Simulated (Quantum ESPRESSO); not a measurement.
# Bands by layer and vacuum level of monolayer T-SnSe2, strain +1 %, part 3 of 5

Aim: the bands that angle-resolved photoemission would see on monolayer T-SnSe2, strain +1 %, and the vacuum level. Spin–orbit coupling is left out of the bands unless a step names it.

Quantum ESPRESSO 7.5; DFT, PBEsol, plane waves, ultrasoft GBRV pseudopotentials, scalar-relativistic.

So far, gap on the k-mesh (eV): step 3 (relaxing the atoms) 0.803.

## 4. Self-consistent run

The self-consistent run comes first.

scf.in

```
&control
  calculation = 'scf'
  prefix = 'pes'
  outdir = './tmp'
  pseudo_dir = './pp'
  tprnfor = .true.
/
&system
  ibrav = 0
  nat = 3
  ntyp = 2
  ecutwfc = 40.0
  ecutrho = 200.0
  occupations = 'smearing'
  nbnd = 21
  smearing = 'fd'
  degauss = 0.00147
/
&electrons
  conv_thr = 1.8e-08
  mixing_beta = 0.3
  electron_maxstep = 120
  mixing_mode = 'local-TF'
/
ATOMIC_SPECIES
Se 78.9710 se_pbesol_v1.uspp.F.UPF
Sn 118.7100 sn_pbesol_v1.4.uspp.F.UPF
CELL_PARAMETERS angstrom
 3.849110130 0.000000000 0.000000000
 -1.924555060 3.333425600 0.000000000
 0.000000000 0.000000000 18.055729110
ATOMIC_POSITIONS crystal
Se 0.333333330 0.666666670 0.586721700
Sn 0.000000000 0.000000000 0.500000000
Se 0.666666670 0.333333330 0.413278300
K_POINTS automatic
12 12 1 0 0 0
```

Command:

```bash
OMP_NUM_THREADS=1 mpirun -n 4 pw.x -nk 4 -in scf.in > scf.out
```

What it wrote:

```text
[banner, memory and clock lines left out]
Program PWSCF v.7.5 starts

          URL

     Message from routine setup:
     using ibrav=0 with symmetry is DISCOURAGED, use correct ibrav instead

     G-vector sticks info

     bravais-lattice index     =            0
     lattice parameter (alat)  =       7.2738  a.u.
     unit-cell volume          =    1563.3735 (a.u.)^3
     number of atoms/cell      =            3
     number of atomic types    =            2
     number of electrons       =        26.00
     number of Kohn-Sham states=           21
     kinetic-energy cutoff     =      40.0000  Ry
     charge density cutoff     =     200.0000  Ry
     scf convergence threshold =      1.8E-08
     mixing beta               =       0.3000
     number of iterations used =            8  local-TF  mixing
     Exchange-correlation= SLA  PW   PSX  PSC
                           (   1   4  10   8   0   0   0)

     celldm(1)=   7.273764  celldm(2)=   0.000000  celldm(3)=   0.000000
     celldm(4)=   0.000000  celldm(5)=   0.000000  celldm(6)=   0.000000

     crystal axes: (cart. coord. in units of alat)
               a(1) = (   1.000000   0.000000   0.000000 )
               a(2) = (  -0.500000   0.866025   0.000000 )
               a(3) = (   0.000000   0.000000   4.690884 )

     reciprocal axes: (cart. coord. in units 2 pi/alat)
               b(1) = (  1.000000  0.577351 -0.000000 )
               b(2) = (  0.000000  1.154701  0.000000 )
               b(3) = (  0.000000 -0.000000  0.213179 )

     PseudoPot. # 1 for Se read from file:
     ./pp/se_pbesol_v1.uspp.F.UPF
     Pseudo is Ultrasoft + core correction, Zval =  6.0
     Generated by new atomic code, or converted to UPF format
     Using radial grid of  877 points,  6 beta functions with:
                l(1) =   0
                l(2) =   0
                l(3) =   1
                l(4) =   1
                l(5) =   2
                l(6) =   2
     Q(r) pseudized with  8 coefficients,  rinner =    1.300   1.300   1.300
                                                       1.300   1.300

     PseudoPot. # 2 for Sn read from file:
     ./pp/sn_pbesol_v1.4.uspp.F.UPF
     Pseudo is Ultrasoft + core correction, Zval = 14.0
     Generated by new atomic code, or converted to UPF format
     Using radial grid of  891 points,  6 beta functions with:
                l(1) =   0
                l(2) =   0
                l(3) =   1
                l(4) =   1
                l(5) =   2
                l(6) =   2
     Q(r) pseudized with  8 coefficients,  rinner =    1.350   1.350   1.350
                                                       1.350   1.350

     atomic species   valence    mass     pseudopotential
     Se                6.00    78.97100     Se( 1.00)
     Sn               14.00   118.71000     Sn( 1.00)

     12 Sym. Ops., with inversion, found

   Cartesian axes

     site n.     atom                  positions (alat units)
         1        Se     tau(   1) = (  -0.0000000   0.5773500   2.7522434  )
         2        Sn     tau(   2) = (   0.0000000   0.0000000   2.3454420  )
         3        Se     tau(   3) = (   0.5000000   0.2886750   1.9386406  )

     number of k points=    19  Fermi-Dirac smearing, width (Ry)=  0.0015
                       cart. coord. in units 2pi/alat
        k(    1) = (   0.0000000   0.0000000   0.0000000), wk =   0.0138889
        k(    2) = (   0.0000000   0.0962251   0.0000000), wk =   0.0833333
        k(    3) = (   0.0000000   0.1924502   0.0000000), wk =   0.0833333
        k(    4) = (   0.0000000   0.2886753   0.0000000), wk =   0.0833333
        k(    5) = (   0.0000000   0.3849004   0.0000000), wk =   0.0833333
        k(    6) = (   0.0000000   0.4811254   0.0000000), wk =   0.0833333
        k(    7) = (   0.0000000  -0.5773505   0.0000000), wk =   0.0416667
        k(    8) = (   0.0833333   0.1443376   0.0000000), wk =   0.0833333
        k(    9) = (   0.0833333   0.2405627   0.0000000), wk =   0.1666667
        k(   10) = (   0.0833333   0.3367878   0.0000000), wk =   0.1666667
        k(   11) = (   0.0833333   0.4330129   0.0000000), wk =   0.1666667
        k(   12) = (   0.0833333   0.5292380   0.0000000), wk =   0.1666667
        k(   13) = (   0.1666667   0.2886753   0.0000000), wk =   0.0833333
        k(   14) = (   0.1666667   0.3849004   0.0000000), wk =   0.1666667
        k(   15) = (   0.1666667   0.4811254   0.0000000), wk =   0.1666667
        k(   16) = (   0.1666667   0.5773505   0.0000000), wk =   0.0833333
        k(   17) = (   0.2500000   0.4330129   0.0000000), wk =   0.0833333
        k(   18) = (   0.2500000   0.5292380   0.0000000), wk =   0.1666667
        k(   19) = (   0.3333333   0.5773505   0.0000000), wk =   0.0277778

     Dense  grid:    74733 G-vectors     FFT dimensions: (  36,  36, 160)

     Smooth grid:    53531 G-vectors     FFT dimensions: (  30,  30, 144)

     Initial potential from superposition of free atoms

     starting charge      24.9998, renormalised to      26.0000

     negative rho (up, down):  2.279E-04 0.000E+00
     Starting wfcs are   17 randomized atomic wfcs +    4 random wfcs

     per-process dynamical memory:    62.2 Mb

     Self-consistent Calculation

     iteration #  1     ecut=    40.00 Ry     beta= 0.30
     Davidson diagonalization with overlap
     ethr =  1.00E-02,  avg # of iterations =  9.5

     negative rho (up, down):  1.036E-04 0.000E+00

     total energy              =    -245.70889992 Ry
     estimated scf accuracy    <       0.47671190 Ry

     iteration #  2     ecut=    40.00 Ry     beta= 0.30
     Davidson diagonalization with overlap
     ethr =  1.83E-03,  avg # of iterations =  1.5

     negative rho (up, down):  6.977E-05 0.000E+00

     total energy              =    -245.51578518 Ry
     estimated scf accuracy    <       0.30776921 Ry

     iteration #  3     ecut=    40.00 Ry     beta= 0.30
     Davidson diagonalization with overlap
     ethr =  1.18E-03,  avg # of iterations =  2.6

     negative rho (up, down):  6.573E-05 0.000E+00

     total energy              =    -245.58765463 Ry
     estimated scf accuracy    <       0.00743715 Ry

     iteration #  4     ecut=    40.00 Ry     beta= 0.30
     Davidson diagonalization with overlap
     ethr =  2.86E-05,  avg # of iterations =  8.4

     negative rho (up, down):  2.934E-04 0.000E+00

     total energy              =    -245.58683882 Ry
     estimated scf accuracy    <       0.00358326 Ry

     iteration #  5     ecut=    40.00 Ry     beta= 0.30
     Davidson diagonalization with overlap
     ethr =  1.38E-05,  avg # of iterations =  3.4

     negative rho (up, down):  3.535E-04 0.000E+00

     total energy              =    -245.58632661 Ry
     estimated scf accuracy    <       0.00181189 Ry

     iteration #  6     ecut=    40.00 Ry     beta= 0.30
     Davidson diagonalization with overlap
     ethr =  6.97E-06,  avg # of iterations =  2.3

     negative rho (up, down):  7.200E-04 0.000E+00

     total energy              =    -245.58678213 Ry
     estimated scf accuracy    <       0.00003439 Ry

     iteration #  7     ecut=    40.00 Ry     beta= 0.30
     Davidson diagonalization with overlap
     ethr =  1.32E-07,  avg # of iterations =  5.6

     negative rho (up, down):  7.682E-04 0.000E+00

     total energy              =    -245.58681331 Ry
     estimated scf accuracy    <       0.00001783 Ry

     iteration #  8     ecut=    40.00 Ry     beta= 0.30
     Davidson diagonalization with overlap
     ethr =  6.86E-08,  avg # of iterations =  2.2

     negative rho (up, down):  6.847E-04 0.000E+00

     total energy              =    -245.58681115 Ry
     estimated scf accuracy    <       0.00000908 Ry

     iteration #  9     ecut=    40.00 Ry     beta= 0.30
     Davidson diagonalization with overlap
     ethr =  3.49E-08,  avg # of iterations =  2.2

     negative rho (up, down):  6.408E-04 0.000E+00

     total energy              =    -245.58681234 Ry
     estimated scf accuracy    <       0.00000515 Ry

     iteration # 10     ecut=    40.00 Ry     beta= 0.30
     Davidson diagonalization with overlap
     ethr =  1.98E-08,  avg # of iterations =  1.3

     negative rho (up, down):  4.058E-04 0.000E+00

     total energy              =    -245.58680967 Ry
     estimated scf accuracy    <       0.00000187 Ry

     iteration # 11     ecut=    40.00 Ry     beta= 0.30
     Davidson diagonalization with overlap
     ethr =  7.20E-09,  avg # of iterations =  4.9

     negative rho (up, down):  3.918E-04 0.000E+00

     total energy              =    -245.58681042 Ry
     estimated scf accuracy    <       0.00000054 Ry

     iteration # 12     ecut=    40.00 Ry     beta= 0.30
     Davidson diagonalization with overlap
     ethr =  2.07E-09,  avg # of iterations =  2.9

     negative rho (up, down):  3.585E-04 0.000E+00

     total energy              =    -245.58681055 Ry
     estimated scf accuracy    <       0.00000010 Ry

     iteration # 13     ecut=    40.00 Ry     beta= 0.30
     Davidson diagonalization with overlap
     ethr =  3.89E-10,  avg # of iterations =  3.0

     negative rho (up, down):  3.583E-04 0.000E+00

     total energy              =    -245.58681058 Ry
     estimated scf accuracy    <       0.00000002 Ry

     iteration # 14     ecut=    40.00 Ry     beta= 0.30
     Davidson diagonalization with overlap
     ethr =  7.27E-11,  avg # of iterations =  3.1

     negative rho (up, down):  3.531E-04 0.000E+00

     End of self-consistent calculation

          k = 0.0000 0.0000 0.0000 (  6711 PWs)   bands (ev):

   -22.9640 -22.9640 -22.9288 -22.9173 -22.9173 -15.4446 -14.0631  -7.4623
    -2.9262  -2.4470  -2.4470  -2.0428  -2.0428  -0.3992   1.0086   2.6113
     2.6113   3.6781   3.9199   4.7205   6.0438

          k = 0.0000 0.0962 0.0000 (  6729 PWs)   bands (ev):

   -22.9668 -22.9616 -22.9271 -22.9190 -22.9171 -15.3787 -14.0175  -7.4848
    -3.0961  -2.8891  -2.6913  -2.4048  -1.9641   0.0035   1.4644   2.4665
     2.7796   3.8303   3.9749   4.8744   5.8774

          k = 0.0000 0.1925 0.0000 (  6685 PWs)   bands (ev):

   -22.9751 -22.9556 -22.9249 -22.9199 -22.9157 -15.1856 -13.8914  -7.5913
    -4.1446  -3.1615  -3.1282  -2.7816  -1.9477   0.2902   1.8455   2.9612
     3.1822   4.0730   4.2311   5.2029   5.4041

          k = 0.0000 0.2887 0.0000 (  6683 PWs)   bands (ev):

   -22.9876 -22.9493 -22.9295 -22.9125 -22.9120 -14.8818 -13.7197  -7.8753
    -5.0589  -3.7931  -3.5627  -2.6685  -2.0271  -0.0995   2.1249   3.5755
     3.5848   4.2876   4.7725   5.0411   5.7046

          k = 0.0000 0.3849 0.0000 (  6667 PWs)   bands (ev):

   -23.0007 -22.9456 -22.9342 -22.9055 -22.9042 -14.5040 -13.5638  -8.3417
    -5.7262  -4.1274  -3.9142  -2.5766  -2.1362  -0.6320   2.2183   3.5396
     3.8139   4.4424   5.0544   5.5621   6.1586

          k = 0.0000 0.4811 0.0000 (  6668 PWs)   bands (ev):

   -23.0105 -22.9444 -22.9375 -22.8994 -22.8982 -14.1289 -13.5003  -8.7854
    -6.1583  -4.1870  -4.1394  -2.5560  -2.2215  -1.0121   2.1628   3.4841
     3.8880   4.0613   5.7883   6.3213   6.8740

          k = 0.0000-0.5774 0.0000 (  6692 PWs)   bands (ev):

   -23.0141 -22.9441 -22.9386 -22.8969 -22.8959 -13.9334 -13.5227  -8.9655
    -6.3139  -4.2167  -4.1674  -2.5704  -2.2530  -1.1426   2.1229   3.6218
     3.7285   3.8996   6.7093   6.7566   6.9785

          k = 0.0833 0.1443 0.0000 (  6711 PWs)   bands (ev):

   -22.9718 -22.9581 -22.9238 -22.9216 -22.9160 -15.2491 -13.9315  -7.5487
    -3.6724  -3.5201  -2.8687  -2.3683  -2.1910   0.3252   1.9997   2.4003
     3.1681   4.0733   4.0865   5.1357   5.5139

          k = 0.0833 0.2406 0.0000 (  6666 PWs)   bands (ev):

[...]
3.5494   4.3041   4.5246   5.1818   5.5701

          k = 0.0833 0.3368 0.0000 (  6675 PWs)   bands (ev):

[...]
3.6870   4.5085   4.9826   5.3331   5.9648

          k = 0.0833 0.4330 0.0000 (  6670 PWs)   bands (ev):

[...]
3.7544   4.3715   5.4766   6.0151   6.5385

          k = 0.0833 0.5292 0.0000 (  6675 PWs)   bands (ev):

[...]
3.7152   4.0045   6.3107   6.8053   7.2714

          k = 0.1667 0.2887 0.0000 (  6671 PWs)   bands (ev):

[...]
3.6765   4.6138   4.9233   5.4173   5.7641

          k = 0.1667 0.3849 0.0000 (  6692 PWs)   bands (ev):

[...]
3.9319   4.7373   5.3824   5.8035   6.0743

          k = 0.1667 0.4811 0.0000 (  6675 PWs)   bands (ev):

[...]
3.9729   4.5454   6.0423   6.5531   6.9281

          k = 0.1667 0.5774 0.0000 (  6700 PWs)   bands (ev):

   -23.0028 -22.9556 -22.9315 -22.9031 -22.8972 -13.8112 -13.4882  -9.0073
    -6.0850  -5.0444  -4.4438  -2.7583  -2.5338  -0.3292   3.2297   3.3980
     3.8783   4.4055   6.8924   6.9018   7.1761

          k = 0.2500 0.4330 0.0000 (  6659 PWs)   bands (ev):

   -22.9942 -22.9607 -22.9259 -22.9133 -22.8962 -14.0163 -13.4407  -8.8060
    -5.7935  -5.2668  -4.3763  -3.0760  -2.3604   0.0652   2.9439   3.7607
     4.2645   5.4313   5.4979   6.0561   6.5582

          k = 0.2500 0.5292 0.0000 (  6668 PWs)   bands (ev):

   -22.9919 -22.9664 -22.9239 -22.9101 -22.8978 -13.7394 -13.4654  -9.0339
    -5.8217  -5.4278  -4.7994  -2.8916  -2.5191  -0.0370   3.2137   3.6177
     4.4454   5.3342   6.4932   6.6881   6.9599

          k = 0.3333 0.5774 0.0000 (  6675 PWs)   bands (ev):

   -22.9796 -22.9796 -22.9159 -22.9159 -22.8993 -13.5536 -13.5536  -9.1051
    -5.5861  -5.5861  -5.1851  -2.7040  -2.7040  -0.0175   3.4540   3.4540
     4.7228   6.0822   6.7064   6.7064   6.8438

     the Fermi energy is    -1.5335 ev

!    total energy              =    -245.58681061 Ry
     estimated scf accuracy    <          5.3E-09 Ry
     smearing contrib. (-TS)   =      -0.00000000 Ry
     internal energy E=F+TS    =    -245.58681061 Ry

     The total energy is F=E-TS. E is the sum of the following terms:
     one-electron contribution =    -687.50411786 Ry
     hartree contribution      =     350.77459427 Ry
     xc contribution           =    -101.38667661 Ry
     ewald contribution        =     192.52938959 Ry

     convergence has been achieved in  14 iterations

     negative rho (up, down):  3.531E-04 0.000E+00

     Forces acting on atoms (cartesian axes, Ry/au):

     atom    1 type  1   force =     0.00000000   -0.00000000    0.00218430
     atom    2 type  2   force =     0.00000000   -0.00000000    0.00000000
     atom    3 type  1   force =     0.00000000   -0.00000000   -0.00218430

     Total force =     0.003089     Total SCF correction =     0.000090

     XML data file, charge density, pseudopotentials, collected wavefunctions

                                        0.00s GPU  (     337 calls)
```

Run time: 25 s. Hardware: 4 MPI ranks of Arm Neoverse V2, shared host.

Numbers from this step:

```
free energy       : -3341.3788 eV
Fermi energy      : -1.533 eV
gap on the k-mesh : 0.8051 eV
```

## 5. Planar potential and vacuum level

pp.x writes the bare plus Hartree potential and average.x takes its planar mean, whose flat part in the vacuum is the vacuum level.

pp.in

```
&inputpp
  prefix = 'pes'
  outdir = './tmp'
  filplot = 'v.dat'
  plot_num = 11
/
```

average.in

```
1
v.dat
1.0
400
3
3.779
```

Command:

```bash
OMP_NUM_THREADS=1 pp.x -in pp.in > pp.out
OMP_NUM_THREADS=1 average.x < average.in > average.out
```

What it wrote:

```text
[banner, memory and clock lines left out]
Program POST-PROC v.7.5 starts

          URL

     ./tmp/pes.save/

     IMPORTANT: XC functional enforced from input :
     Exchange-correlation= PBESOL
                           (   1   4  10   8   0   0   0)
     Any further DFT definition will be discarded
     Please, verify this is what you really want

     G-vector sticks info

     negative rho (up, down):  3.531E-04 0.000E+00

     Calling punch_plot, plot_num =  11
     Writing data to file  v.dat
     Message from routine chdens:
     namelist plot not found or invalid, exiting
```

Elapsed: 1.9 s, on 1 MPI rank.

This step gave:

```
ionisation potential, upper face                                    : 6.114 eV
upper vacuum level less the lowest empty level (Kohn–Sham affinity) : 5.309 eV
ionisation potential, lower face                                    : 6.114 eV
```

From the valence-band maximum. Planar mean, electrostatic potential against z:

```
z (Å)  planar mean, electrostatic potential (eV)
  0.0                                       6.11
  0.5                                       6.11
  1.0                                       6.11
  1.5                                       6.11
  2.0                                       6.11
  2.5                                       6.11
  3.0                                       6.11
  3.5                                       6.11
  4.0                                       6.11
  4.5                                       6.11
  5.0                                       6.09
  5.5                                       6.00
  6.0                                       5.59
  6.5                                       3.77
  7.0                                      -3.59
  7.5                                      -10.4
  8.0                                      -5.10
  8.5                                      -6.47
  9.0                                      -10.8
  9.5                                      -7.14
 10.0                                      -4.54
 10.5                                      -10.3
 11.0                                      -4.79
 11.5                                       3.35
 12.0                                       5.49
 12.5                                       5.98
 13.0                                       6.08
 13.5                                       6.11
 14.0                                       6.11
 14.5                                       6.11
 15.0                                       6.11
 15.5                                       6.11
 16.0                                       6.11
 16.5                                       6.11
 17.0                                       6.11
 17.5                                       6.11
 18.0                                       6.11
```

(Part 3 of 5 ends here.)

[Logs are printed without paths, hosts, clocks, repeated set-up lines and the standing remarks that a program may print on its own settings, such as how far it seeks lower states.]

[Hosts, paths, dates, database ids (printed as entryN), source tags and the programs' standing remarks are cut or masked in the printed files.]

[Maps of the electrostatic potential energy from the unnamed code leave out the sawtooth potential of an applied field or a dipole correction, so their vacuum need not be flat; work functions include it.]
